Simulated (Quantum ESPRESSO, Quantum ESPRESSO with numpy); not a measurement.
# MgO2: polar coupling, polarons and model mobilities, part 2 of 2

Wanted: Fröhlich constants, polaron energies and a first estimate of mobilities in MgO2. The cell was relaxed beforehand at this level; its volume lies 3.6 % under that of the starting entry.

Quantum ESPRESSO 7.5; DFT PBEsol, scalar-relativistic, plane waves, PseudoDojo stringent norm-conserving pseudopotentials.

So far. Step 5 (Linear response at Γ): The three lowest modes stand at up to 21 cm⁻¹ in size, where pure translations would give zero. Step 6 (dynmat.x): The highest mode in this list at Γ, 944.8 cm⁻¹, is mostly motion of O (100 % of the kinetic energy). The infrared spectrum is led by the line at 409 cm⁻¹ (E_u L_3' I), followed by 376 (A_2u L_2' I).

### 8. Zone-centre modes with the field of longitudinal waves

File dynmat.in:

```
 &input
    fildyn='g.dyn',
    asr='simple',
    fileig='dynmat.eig',
    q(1)=0.0,
    q(2)=0.0,
    q(3)=1.0,
 /
```

Run with:

```sh
dynmat.x -in dynmat.in > dynmat.out
```

What it wrote:

```text
[banner, memory and clock lines left out]
Program DYNMAT v.7.5

     Reading Dynamical Matrix from file g.dyn
     ...Force constants read
     ...epsilon and Z* read

     Polarizability (A^3 units)
     multiply by 0.573276 for Clausius-Mossotti correction
         4.352596   -0.000000    0.000000
        -0.000000    4.352596   -0.000000
         0.000000   -0.000000    7.319750

     IR activities are in (D/A)^2/amu units

# mode   [cm-1]    [THz]      IR
    1     -0.00   -0.0000    0.0000
    2     -0.00   -0.0000    0.0000
    3      0.00    0.0000    0.0000
[...]
freq (    7) =      12.265746 [THz] =     409.141261 [cm-1]
 ( -0.681374   0.000000    -0.000004   0.000000     0.000000   0.000000   )
 (  0.517557   0.000000     0.000003   0.000000    -0.000000   0.000000   )
 (  0.517557   0.000000     0.000003   0.000000     0.000000   0.000000   )
     freq (    8) =      15.464547 [THz] =     515.841756 [cm-1]
[...]
freq (    9) =      28.324691 [THz] =     944.809980 [cm-1]
[...]
( -0.000000   0.000000     0.000000   0.000000    -0.707107   0.000000   )
 (  0.000000   0.000000    -0.000000   0.000000     0.707107   0.000000   )
 **************************************************************************
```

The job ended after 0.45 s (1 thread of Arm Neoverse V2, shared host; peak memory 0.14 GiB).

### 9. Models fed with these numbers

The masses and dielectric data now enter closed formulas: Feynman's polaron for polar coupling, and, with the potentials and the stiffness, relaxation times for acoustic, polar and impurity scattering.

This step: DFT PBEsol, scalar-relativistic, plane waves, PseudoDojo stringent norm-conserving pseudopotentials (Quantum ESPRESSO with numpy post-processing).

Parabolic valleys; elastic rates added, polar scattering with in-scattering (Rode's ladder). Electrons at 300 K, model:

| n = N_ionised (cm^-3) | mobility (cm²/Vs) | \|S\| (uV/K) | conductivity (S/cm) | power factor (uW/cm K²) |
| --- | --- | --- | --- | --- |
| 1.00e15 | 55.2 | 1019 | 0.00884 | 0.00917 |
| 1.00e16 | 54 | 821 | 0.0866 | 0.0584 |
| 1.00e17 | 48.7 | 627 | 0.78 | 0.307 |
| 1.00e18 | 34.7 | 440 | 5.55 | 1.07 |
| 1.00e19 | 21.6 | 251 | 34.5 | 2.18 |
| 1.00e20 | 14.6 | 97 | 234 | 2.19 |

Isotropic Froehlich model, one effective LO mode; binding, v, w, mass and radius near 0 K, while the mobility takes v and w at 300 K. Polarons, by row:

```
 carrier  Froehlich alpha  alpha hw (meV)  Feynman binding energy (meV)     v     w  model mass v²/w² (band masses)  radius (Å)  Hellwarth mobility at 300 K (cm²/Vs)
electron                2             136                           141   3.2  2.67                            1.44        14.2                                  18.9
    hole             4.33             295                           318  3.75  2.24                            2.81        4.14                                  1.91
```

300 K, model. The mobility, electron, mobility by carriers:

| carriers (cm^-3) | mobility, electron, mobility (cm²/Vs) |
| --- | --- |
| 1.0e15 | 55.2 |
| 1.0e16 | 54 |
| 1.0e17 | 48.7 |
| 1.0e18 | 34.7 |
| 1.0e19 | 21.6 |
| 1.0e20 | 14.6 |

Models at n = N_ionised = 1e16 cm^-3; no intervalley or optical deformation scattering. Table of electron mobility by temperature; values in cm²/Vs:

| temperature (K) | Hellwarth polaron | acoustic | polar optical | impurity | total |
| --- | --- | --- | --- | --- | --- |
| 100 | 1530 | 2430 | 15700 | 2550 | 860 |
| 150 | 156 | 1320 | 1120 | 4090 | 438 |
| 200 | 52.9 | 858 | 284 | 5790 | 186 |
| 300 | 18.9 | 467 | 64.4 | 9530 | 54 |
| 400 | 11.6 | 304 | 29.1 | 13700 | 26 |
| 500 | 8.74 | 217 | 18 | 18100 | 16.4 |
| 700 | 6.35 | 131 | 10.6 | 27900 | 9.71 |

Models at n = N_ionised = 1e16 cm^-3; no intervalley or optical deformation scattering. Hole mobility, Hellwarth polaron against temperature:

```csv
temperature (K),"hole mobility, Hellwarth polaron (cm²/Vs)"
100,157
150,16.2
200,5.43
300,1.91
400,1.18
500,0.913
700,0.706
```

Formulas: α = (e²/4πε₀ħ)(1/ε∞ − 1/ε₀)√(m/2ħω) with the density-of-states mass of one valley; Feynman's variational v and w at temperature (Ōsaka), with Hellwarth's mobility on the conductivity mass; acoustic rate ∝ D² kT g(E)/C; Brooks–Herring impurities; elastic rates added at each energy, and the polar term solved with its in-scattering on Rode's ladder of energies E ± ħω; hydrogenic level 13.6 eV · m/ε₀² on the conductivity mass. The relaxation-time rows were computed again from the same inputs, since a first pass had left out the in-scattering and read low.

The models took:

| Quantity | Value |
| --- | --- |
| masses from | DFT PBEsol, scalar-relativistic, plane waves, PseudoDojo stringent norm-conserving pseudopotentials  |
| coupling from | DFT PBEsol, scalar-relativistic, plane waves, PseudoDojo stringent norm-conserving pseudopotentials  |
| ε∞ | 3.233  |
| ε static | 6.364  |
| LO energy | 68.12 meV, effective (Hellwarth-Biaggio B) |
| longitudinal modulus | 252.5 GPa |
| potential reference | deepest semicore band  |
| electron DOS mass | 0.864 m_e, one valley and band |
| electron conductivity mass | 0.856 m_e |
| electron valleys or bands | 1  |
| electron deformation potential | 6.93 eV (0.5 at least) |
| hole DOS mass | 4.06 m_e, one valley and band |
| hole conductivity mass | 2.02 m_e |
| hole valleys or bands | 2  |

### 10. Summary of results

```json
{"electron polaron": "α = 2, binding 141 meV, Hellwarth mobility (polar modes) 18.9 cm²/Vs at 300 K", "hole polaron": "α = 4.33, binding 318 meV, Hellwarth mobility (polar modes) 1.91 cm²/Vs at 300 K", "electron mobility, model, 300 K, 1e17 cm⁻³": "48.7 cm²/Vs"}
```

**Reading.** The relaxation-time mobilities include in-scattering, computed again from the inputs after a first pass without it. Both carriers couple with intermediate strength, and form large polarons of raised mass. No relaxation-time mobility is given for the hole: its polar coupling is too strong for a scattering picture. The continuum model cannot tell whether a carrier traps itself on a few atoms, as holes do in many halides and oxides. Two models stand side by side: the polaron model dresses the carrier and counts polar modes alone, while the relaxation-time model keeps the bare mass and adds acoustic and impurity scattering, so their mobilities need not agree. Hellwarth's formula also reads low where kT is well under the phonon energy, by about 3kT/2ħω. For electrons at 300 K and 1e16 cm⁻³ the polar optical scattering limits the model's mobility. The pressure coefficient in the table follows from the strain along each axis, since pressure strains this cell unevenly. These are closed-form models on parabolic, isotropic bands, good for trends. They leave out intervalley, optical deformation and piezoelectric scattering, so where polar coupling is weak the mobilities can be several times too high, for holes up to ten times. Semilocal functionals usually give gaps that are too small, and light masses that are too light along with them. Below cubic symmetry pressure strains the axes unequally, so the pressure coefficient is built from the potentials along the axes and differs from −a/B.

[Launcher and loader lines and one remark on files are left out of these logs.]

[Logs are printed without paths, hosts, clocks, repeated set-up lines and the standing remarks that a program may print on its own settings, such as how far it seeks lower states.]

[Hosts, paths, dates, database ids (printed as entryN), source tags and the programs' standing remarks are cut or masked in the printed files.]
